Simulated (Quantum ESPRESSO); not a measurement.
**Projected density of states of magnetic Mn3Si**

Where do the states of the two spins of Mn3Si lie?

Program: Quantum ESPRESSO 7.5. Level of theory: PBE; plane waves with GBRV 1.5 PBE potentials, no spin-orbit coupling. Results are calculated unless marked as measured.

### Step 1. The structure

The structure is cubic, space group Fm-3m (No. 225). Conventional cell: a = 5.722 Å, b = 5.722 Å, c = 5.722 Å, α = 90.00°, β = 90.00°, γ = 90.00°. Mn has 8 Mn at 2.48 Å and 6 Si at 2.86 Å nearest. Nearest to Mn lie 4 Si at 2.48 Å and 4 Mn at 2.48 Å. Nearest to Si lie 14 Mn at 2.48 to 2.86 Å. Farther neighbours are not listed.

The cell comes from the Crystallography Open Database.

### Step 2. The magnetic state

This state came out lowest in a comparison of starts that is told elsewhere.

pw.in

```
&CONTROL
  calculation = 'scf'
  prefix = 'pwscf'
  outdir = './tmp'
  pseudo_dir = './pseudo'
  disk_io = 'low'
/
&SYSTEM
  ibrav = 0
  celldm(1) = 8
  nat = 4
  ntyp = 2
  ecutwfc = 40
  ecutrho = 280
  nbnd = 43
  occupations = 'smearing'
  smearing = 'fd'
  degauss = 0.00999582
  nspin = 2
  starting_magnetization(1) = 0.2333
  starting_magnetization(2) = 0
/
&ELECTRONS
  conv_thr = 8d-09
  electron_maxstep = 150
  mixing_beta = 0.3
/
ATOMIC_SPECIES
Mn     54.9380 mn_pbe_v1.5.uspp.F.UPF
Si     28.0850 si_pbe_v1.uspp.F.UPF
CELL_PARAMETERS alat
   0.0000000000000    0.6758133053193    0.6758133053193
   0.6758133053193    0.0000000000000    0.6758133053193
   0.6758133053193    0.6758133053193    0.0000000000000
ATOMIC_POSITIONS crystal
Mn      0.5000000000    0.5000000000    0.5000000000
Mn      0.2500000000    0.2500000000    0.2500000000
Mn      0.7500000000    0.7500000000    0.7500000000
Si      0.0000000000    0.0000000000    0.0000000000
K_POINTS automatic
8 8 8 0 0 0
```

The run is started by

```bash
OMP_NUM_THREADS=1 mpirun -n 2 pw.x -nk 2 -in pw.in > pw.out
```

What it wrote:

```text
Program PWSCF v.7.5 starts

     Message from routine setup:
     using ibrav=0 with symmetry is DISCOURAGED, use correct ibrav instead

     K-points division:     npool     =       2
     Subspace diagonalization in iterative solution of the eigenvalue problem:

     bravais-lattice index     =            0
     lattice parameter (alat)  =       8.0000  a.u.
     unit-cell volume          =     316.0677 (a.u.)^3
     number of atoms/cell      =            4
     number of atomic types    =            2
     number of electrons       =        49.00
     number of Kohn-Sham states=           43
     kinetic-energy cutoff     =      40.0000  Ry
     charge density cutoff     =     280.0000  Ry
     scf convergence threshold =      8.0E-09
     mixing beta               =       0.3000
     number of iterations used =            8  plain     mixing
     Exchange-correlation= SLA  PW   PBE  PBE
                           (   1   4   3   4   0   0   0)

     celldm(1)=   8.000000  celldm(2)=   0.000000  celldm(3)=   0.000000
     celldm(4)=   0.000000  celldm(5)=   0.000000  celldm(6)=   0.000000

     crystal axes: (cart. coord. in units of alat)
               a(1) = (   0.000000   0.675813   0.675813 )
               a(2) = (   0.675813   0.000000   0.675813 )
               a(3) = (   0.675813   0.675813   0.000000 )

     reciprocal axes: (cart. coord. in units 2 pi/alat)
               b(1) = ( -0.739849  0.739849  0.739849 )
               b(2) = (  0.739849 -0.739849  0.739849 )
               b(3) = (  0.739849  0.739849 -0.739849 )

     PseudoPot. # 1 for Mn read from file:
     mn_pbe_v1.5.uspp.F.UPF
     Pseudo is Ultrasoft + core correction, Zval = 15.0

     PseudoPot. # 2 for Si read from file:
     si_pbe_v1.uspp.F.UPF
     Pseudo is Ultrasoft + core correction, Zval =  4.0

     atomic species   valence    mass     pseudopotential
     Mn               15.00    54.93800     Mn( 1.00)
     Si                4.00    28.08500     Si( 1.00)

     Starting magnetic structure
     atomic species   magnetization
     Mn              0.233
     Si              0.000

     48 Sym. Ops., with inversion, found

   Cartesian axes

     site n.     atom                  positions (alat units)
         1        Mn     tau(   1) = (   0.6758133   0.6758133   0.6758133  )
         2        Mn     tau(   2) = (   0.3379067   0.3379067   0.3379067  )
         3        Mn     tau(   3) = (   1.0137200   1.0137200   1.0137200  )
         4        Si     tau(   4) = (   0.0000000   0.0000000   0.0000000  )

     number of k points=    29  Fermi-Dirac smearing, width (Ry)=  0.0100
                       cart. coord. in units 2pi/alat
        k(    1) = (   0.0000000   0.0000000   0.0000000), wk =   0.0019531
        k(    2) = (   0.0924812   0.0924812  -0.0924812), wk =   0.0156250
        k(    3) = (   0.1849623   0.1849623  -0.1849623), wk =   0.0156250
        k(    4) = (   0.2774435   0.2774435  -0.2774435), wk =   0.0156250
        k(    5) = (  -0.3699246  -0.3699246   0.3699246), wk =   0.0078125
        [... 24 further k-points ...]

     Dense  grid:    25101 G-vectors     FFT dimensions: (  45,  45,  45)

     Smooth grid:    10849 G-vectors     FFT dimensions: (  32,  32,  32)

     Check: negative core charge=   -0.000059
     Generating pointlists ...
     new r_m :   0.2414 (alat units)  1.9314 (a.u.) for type    1
     new r_m :   0.2414 (alat units)  1.9314 (a.u.) for type    2

     Initial potential from superposition of free atoms

     starting charge      47.4991, renormalised to      49.0000
     Starting wfcs are   43 randomized atomic wfcs

     Self-consistent Calculation

     iteration #  1     ecut=    40.00 Ry     beta= 0.30
     Davidson diagonalization with overlap
     ethr =  1.00E-02,  avg # of iterations =  4.9

     total energy              =    -642.06115487 Ry
     estimated scf accuracy    <       4.97685197 Ry

     total magnetization       =     4.61 Bohr mag/cell
     absolute magnetization    =     4.82 Bohr mag/cell

     iteration #  2     ecut=    40.00 Ry     beta= 0.30
     Davidson diagonalization with overlap
     ethr =  1.00E-02,  avg # of iterations =  2.0

     total energy              =    -642.94732603 Ry
     estimated scf accuracy    <       1.30725487 Ry

     total magnetization       =     6.78 Bohr mag/cell
     absolute magnetization    =     7.12 Bohr mag/cell

     [... further iterations left out ...]

     iteration # 99     ecut=    40.00 Ry     beta= 0.30
     Davidson diagonalization with overlap
     ethr =  1.59E-10,  avg # of iterations =  2.0

     total energy              =    -643.31759475 Ry
     estimated scf accuracy    <       0.00000002 Ry

     total magnetization       =     1.06 Bohr mag/cell
     absolute magnetization    =     4.45 Bohr mag/cell

     iteration #100     ecut=    40.00 Ry     beta= 0.30
     Davidson diagonalization with overlap
     ethr =  3.22E-11,  avg # of iterations =  2.0

     Magnetic moment per site  (integrated on atomic sphere of radius R)
     atom   1 (R=0.241)  charge= 13.3161  magn=  2.5657
     atom   2 (R=0.241)  charge= 13.3899  magn= -0.7930
     atom   3 (R=0.241)  charge= 13.3899  magn= -0.7930
     atom   4 (R=0.241)  charge=  2.1373  magn=  0.0409

     End of self-consistent calculation

     [... lines left out ...]
     the Fermi energy is    17.1680 ev

!    total energy              =    -643.31759483 Ry
     estimated scf accuracy    <          6.7E-09 Ry
     smearing contrib. (-TS)   =      -0.01430243 Ry
     internal energy E=F+TS    =    -643.30329240 Ry

     The total energy is F=E-TS. E is the sum of the following terms:
     one-electron contribution =    -302.79643975 Ry
     hartree contribution      =     178.62238590 Ry
     xc contribution           =     -84.14460537 Ry
     ewald contribution        =    -434.98463318 Ry

     total magnetization       =     1.06 Bohr mag/cell
     absolute magnetization    =     4.45 Bohr mag/cell

     convergence has been achieved in 100 iterations

=------------------------------------------------------------------------------=
   JOB DONE.
=------------------------------------------------------------------------------=
```

Elapsed: 3.8 min, on 2 MPI ranks of Arm Neoverse V2, shared host; peak memory 0.26 GiB; 7.7 min of CPU time.

Spin moment in the atom's sphere by atom:

| atom | spin moment in the atom's sphere (μB) |
| --- | --- |
| Mn1 | 2.57 |
| Mn2 | -0.79 |
| Mn3 | -0.79 |
| Si4 | 0.04 |

Numbers from this step:

| Quantity | Value |
| --- | --- |
| smearing term TS | 0.1946 eV |
| magnetization | 1.06 μB |
| absolute magnetization | 4.451 μB |
| final state | ferrimagnetic |

The typed signs were not kept.

### Step 3. Projected density of states

projwfc.in

```
&PROJWFC
  prefix = 'pwscf'
  outdir = './tmp'
  filpdos = 'pdos'
  ngauss = 0
  degauss = 0.01
  DeltaE = 0.05
  Emin = 8.17
  Emax = 22.17
/
```

The run is started by

```bash
OMP_NUM_THREADS=1 mpirun -n 2 projwfc.x -nk 2 -in projwfc.in > projwfc.out
```

What it wrote:

```text
[banner, memory and clock lines left out]
Program PROJWFC v.7.5 starts

     [... lines left out ...]
     IMPORTANT: XC functional enforced from input :
     Exchange-correlation= PBE
                           (   1   4   3   4   0   0   0)
     Any further DFT definition will be discarded
     Please, verify this is what you really want

     G-vector sticks info

     Check: negative core charge=   -0.000059

     Gaussian broadening (read from input): ngauss,degauss=   0    0.010000

     Calling projwave ....

  Problem Sizes
  natomwfc =           43
  nbnd     =           43
  nkstot   =           58
  npwx     =         1365
  nkb      =           72

     Atomic states used for projection
     (read from pseudopotential files):

     state #   1: atom   1 (Mn ), wfc  1 (l=0 m= 1)
     state #   2: atom   1 (Mn ), wfc  2 (l=1 m= 1)
     state #   3: atom   1 (Mn ), wfc  2 (l=1 m= 2)
     state #   4: atom   1 (Mn ), wfc  2 (l=1 m= 3)
     state #   5: atom   1 (Mn ), wfc  3 (l=0 m= 1)
     state #   6: atom   1 (Mn ), wfc  4 (l=2 m= 1)
     state #   7: atom   1 (Mn ), wfc  4 (l=2 m= 2)
     state #   8: atom   1 (Mn ), wfc  4 (l=2 m= 3)
     state #   9: atom   1 (Mn ), wfc  4 (l=2 m= 4)
     state #  10: atom   1 (Mn ), wfc  4 (l=2 m= 5)
     state #  11: atom   1 (Mn ), wfc  5 (l=1 m= 1)
     state #  12: atom   1 (Mn ), wfc  5 (l=1 m= 2)
     state #  13: atom   1 (Mn ), wfc  5 (l=1 m= 3)
     state #  14: atom   2 (Mn ), wfc  1 (l=0 m= 1)
     state #  15: atom   2 (Mn ), wfc  2 (l=1 m= 1)
     state #  16: atom   2 (Mn ), wfc  2 (l=1 m= 2)
     state #  17: atom   2 (Mn ), wfc  2 (l=1 m= 3)
     state #  18: atom   2 (Mn ), wfc  3 (l=0 m= 1)
     state #  19: atom   2 (Mn ), wfc  4 (l=2 m= 1)
     state #  20: atom   2 (Mn ), wfc  4 (l=2 m= 2)
     state #  21: atom   2 (Mn ), wfc  4 (l=2 m= 3)
     state #  22: atom   2 (Mn ), wfc  4 (l=2 m= 4)
     state #  23: atom   2 (Mn ), wfc  4 (l=2 m= 5)
     state #  24: atom   2 (Mn ), wfc  5 (l=1 m= 1)
     state #  25: atom   2 (Mn ), wfc  5 (l=1 m= 2)
     state #  26: atom   2 (Mn ), wfc  5 (l=1 m= 3)
     state #  27: atom   3 (Mn ), wfc  1 (l=0 m= 1)
     state #  28: atom   3 (Mn ), wfc  2 (l=1 m= 1)
     state #  29: atom   3 (Mn ), wfc  2 (l=1 m= 2)
     state #  30: atom   3 (Mn ), wfc  2 (l=1 m= 3)
     state #  31: atom   3 (Mn ), wfc  3 (l=0 m= 1)
     state #  32: atom   3 (Mn ), wfc  4 (l=2 m= 1)
     state #  33: atom   3 (Mn ), wfc  4 (l=2 m= 2)
     state #  34: atom   3 (Mn ), wfc  4 (l=2 m= 3)
     state #  35: atom   3 (Mn ), wfc  4 (l=2 m= 4)
     state #  36: atom   3 (Mn ), wfc  4 (l=2 m= 5)
     state #  37: atom   3 (Mn ), wfc  5 (l=1 m= 1)
     state #  38: atom   3 (Mn ), wfc  5 (l=1 m= 2)
     state #  39: atom   3 (Mn ), wfc  5 (l=1 m= 3)
     state #  40: atom   4 (Si ), wfc  1 (l=0 m= 1)
     state #  41: atom   4 (Si ), wfc  2 (l=1 m= 1)
     state #  42: atom   4 (Si ), wfc  2 (l=1 m= 2)
     state #  43: atom   4 (Si ), wfc  2 (l=1 m= 3)

 [... projections of the bands left out ...]

Lowdin Charges:

     Atom #   1: total charge =  15.0680, s =  2.3057, p =  7.1636, d =  5.5987,
                 spin up      =   8.9366, s =  1.1704,
                 spin up      =   8.9366, p =  3.6076, pz=  1.2025, px=  1.2025, py=  1.2025,
                 spin up      =   8.9366, d =  4.1587, dz2=  0.9513, dxz=  0.7521, dyz=  0.7521, dx2-y2=  0.9513, dxy=  0.7521,
                 spin down    =   6.1314, s =  1.1353,
                 spin down    =   6.1314, p =  3.5560, pz=  1.1853, px=  1.1853, py=  1.1853,
                 spin down    =   6.1314, d =  1.4400, dz2=  0.1295, dxz=  0.3937, dyz=  0.3937, dx2-y2=  0.1295, dxy=  0.3937,
                 polarization =   2.8053, s =  0.0350, p =  0.0516, d =  2.7187,
     Atom #   2: total charge =  15.4213, s =  2.2952, p =  7.2227, d =  5.9035,
                 spin up      =   7.2551, s =  1.1404,
                 spin up      =   7.2551, p =  3.5923, pz=  1.1974, px=  1.1974, py=  1.1974,
                 spin up      =   7.2551, d =  2.5224, dz2=  0.4978, dxz=  0.5090, dyz=  0.5090, dx2-y2=  0.4978, dxy=  0.5090,
                 spin down    =   8.1662, s =  1.1548,
                 spin down    =   8.1662, p =  3.6303, pz=  1.2101, px=  1.2101, py=  1.2101,
                 spin down    =   8.1662, d =  3.3810, dz2=  0.5233, dxz=  0.7782, dyz=  0.7782, dx2-y2=  0.5233, dxy=  0.7782,
                 polarization =  -0.9110, s = -0.0145, p = -0.0380, d = -0.8586,
     Atom #   3: total charge =  15.4213, s =  2.2952, p =  7.2227, d =  5.9035,
                 spin up      =   7.2551, s =  1.1404,
                 spin up      =   7.2551, p =  3.5923, pz=  1.1974, px=  1.1974, py=  1.1974,
                 spin up      =   7.2551, d =  2.5224, dz2=  0.4978, dxz=  0.5090, dyz=  0.5090, dx2-y2=  0.4978, dxy=  0.5090,
                 spin down    =   8.1662, s =  1.1548,
                 spin down    =   8.1662, p =  3.6303, pz=  1.2101, px=  1.2101, py=  1.2101,
                 spin down    =   8.1662, d =  3.3810, dz2=  0.5233, dxz=  0.7782, dyz=  0.7782, dx2-y2=  0.5233, dxy=  0.7782,
                 polarization =  -0.9110, s = -0.0145, p = -0.0380, d = -0.8586,
     Atom #   4: total charge =   2.9746, s =  0.7605, p =  2.2141, d =  0.0000,
                 spin up      =   1.5259, s =  0.3983,
                 spin up      =   1.5259, p =  1.1276, pz=  0.3759, px=  0.3759, py=  0.3759,
                 spin up      =   1.5259, d =  0.0000, dz2=  0.0000, dxz=  0.0000, dyz=  0.0000, dx2-y2=  0.0000, dxy=  0.0000,
                 spin down    =   1.4487, s =  0.3622,
                 spin down    =   1.4487, p =  1.0865, pz=  0.3622, px=  0.3622, py=  0.3622,
                 spin down    =   1.4487, d =  0.0000, dz2=  0.0000, dxz=  0.0000, dyz=  0.0000, dx2-y2=  0.0000, dxy=  0.0000,
                 polarization =   0.0772, s =  0.0362, p =  0.0410, d =  0.0000,
     Spilling Parameter:   0.0023
```

Wall time 1.7 s (2 MPI ranks); peak memory 0.08 GiB; 3.7 s of CPU time.

The density of states has structure finer than the step of the table below, so its rows give means over 0.5 eV, whole bins alone (the curve runs from -9.00 to 5.05 eV). Peaks (eV: height): up -4.10: 2.17, -2.65: 6.12, -0.55: 4.61, 0.85: 3.52; down -2.15: 4.12, -1.30: 4.43, 0.90: 5.59, 1.55: 5.03; Mn1 d up -4.10: 0.766, -2.65: 3.93, -0.60: 1.34, 0.80: 0.62; Mn1 d down -1.70: 1.04, 1.55: 3.28; Mn2 d up -2.70: 0.781, -0.50: 1.43, 0.15: 1.19, 0.85: 1.37.

Gaussian broadening of 0.136 eV on the SCF mesh. The density of states by energy, zero at the Fermi level; means over each step; 7 of 8 lines; values in states/eV/cell:

| energy (eV) | up | down | Mn1 d up | Mn1 d down | Mn2 d up | Mn2 d down | Si4 p up |
| --- | --- | --- | --- | --- | --- | --- | --- |
| -8.5 | 0.575 | 0.661 | 0.0357 | 0.0237 | 0.0281 | 0.0377 | 0.00148 |
| -8.0 | 4.5e-4 | 0.00451 | 3.4e-5 | 2.2e-4 | 2.8e-5 | 3.0e-4 | 0 |
| -7.5 | 0 | 0 | 0 | 0 | 0 | 0 | 0 |
| -7.0 | 8.4e-4 | 9.6e-6 | 3.9e-5 | 0 | 4.8e-6 | 0 | 2.7e-4 |
| -6.5 | 0.111 | 0.0512 | 0.00608 | 0.00160 | 0.00204 | 0.00104 | 0.0335 |
| -6.0 | 0.905 | 0.719 | 0.0757 | 0.0259 | 0.0582 | 0.0504 | 0.269 |
| -5.5 | 0.712 | 0.902 | 0.0798 | 0.0428 | 0.0627 | 0.0958 | 0.206 |
| -5.0 | 0.674 | 0.567 | 0.119 | 0.0363 | 0.0618 | 0.0720 | 0.183 |
| -4.5 | 1.37 | 0.628 | 0.446 | 0.0582 | 0.159 | 0.0912 | 0.326 |
| -4.0 | 1.75 | 1.92 | 0.573 | 0.190 | 0.204 | 0.403 | 0.400 |
| -3.5 | 1.06 | 1.29 | 0.301 | 0.114 | 0.200 | 0.265 | 0.123 |
| -3.0 | 2.68 | 1.82 | 1.31 | 0.178 | 0.452 | 0.592 | 0.108 |
| -2.5 | 4.13 | 1.80 | 2.50 | 0.278 | 0.531 | 0.616 | 0.176 |
| -2.0 | 1.45 | 3.31 | 0.518 | 0.774 | 0.302 | 1.08 | 0.0809 |
| -1.5 | 1.29 | 4.06 | 0.334 | 0.911 | 0.339 | 1.33 | 0.0344 |
| -1.0 | 2.15 | 3.29 | 0.551 | 0.180 | 0.698 | 1.37 | 0.0414 |
| -0.5 | 4.37 | 1.53 | 1.23 | 0.0354 | 1.36 | 0.696 | 0.140 |
| 0.0 | 2.79 | 0.127 | 0.354 | 0.00762 | 1.11 | 0.0543 | 0.0505 |
| 0.5 | 2.14 | 0.560 | 0.335 | 0.137 | 0.856 | 0.201 | 0.0304 |
| 1.0 | 3.21 | 4.66 | 0.513 | 1.80 | 1.29 | 1.28 | 0.0337 |
| 1.5 | 1.51 | 4.16 | 0.148 | 2.60 | 0.575 | 0.642 | 0.0669 |
| 2.0 | 1.05 | 1.63 | 0.0691 | 1.00 | 0.354 | 0.189 | 0.0957 |
| 2.5 | 1.00 | 1.09 | 0.0867 | 0.449 | 0.273 | 0.145 | 0.126 |
| 3.0 | 0.592 | 0.634 | 0.0482 | 0.204 | 0.128 | 0.0776 | 0.102 |
| 3.5 | 0.619 | 0.673 | 0.0499 | 0.176 | 0.123 | 0.0836 | 0.115 |
| 4.0 | 0.202 | 0.397 | 0.0124 | 0.0784 | 0.0284 | 0.0396 | 0.0593 |
| 4.5 | 0.571 | 0.683 | 0.0224 | 0.0606 | 0.0699 | 0.0635 | 0.131 |

### Step 4. Results

```yaml
state: ferrimagnetic
largest_moment_in_a_sphere: 2.57 μB
```

**Reading.** The most distinct maxima of the density of states (up) lie at -4.10, -2.65, -0.55, 0.85 and 1.70 eV, the highest at -2.65 eV. These are Kohn–Sham states without spin–orbit coupling, on the mesh of the self-consistent run. Energies are free energies at an electronic temperature of 1580 K, which lowers moments and differences where the moments are itinerant.

[Logs and program files are shortened in this print: banners, set-up blocks, solver, clock and traceback lines can be left out without a mark of their own.]

[Logs are printed without paths, hosts, clocks, repeated set-up lines and the standing remarks that a program may print on its own settings, such as how far it seeks lower states.]

[Hosts, paths, dates, database ids (printed as entryN), source tags and the programs' standing remarks are cut or masked in the printed files.]

[Where a cell is said to come from a database of computed structures, the database is the Materials Project.]
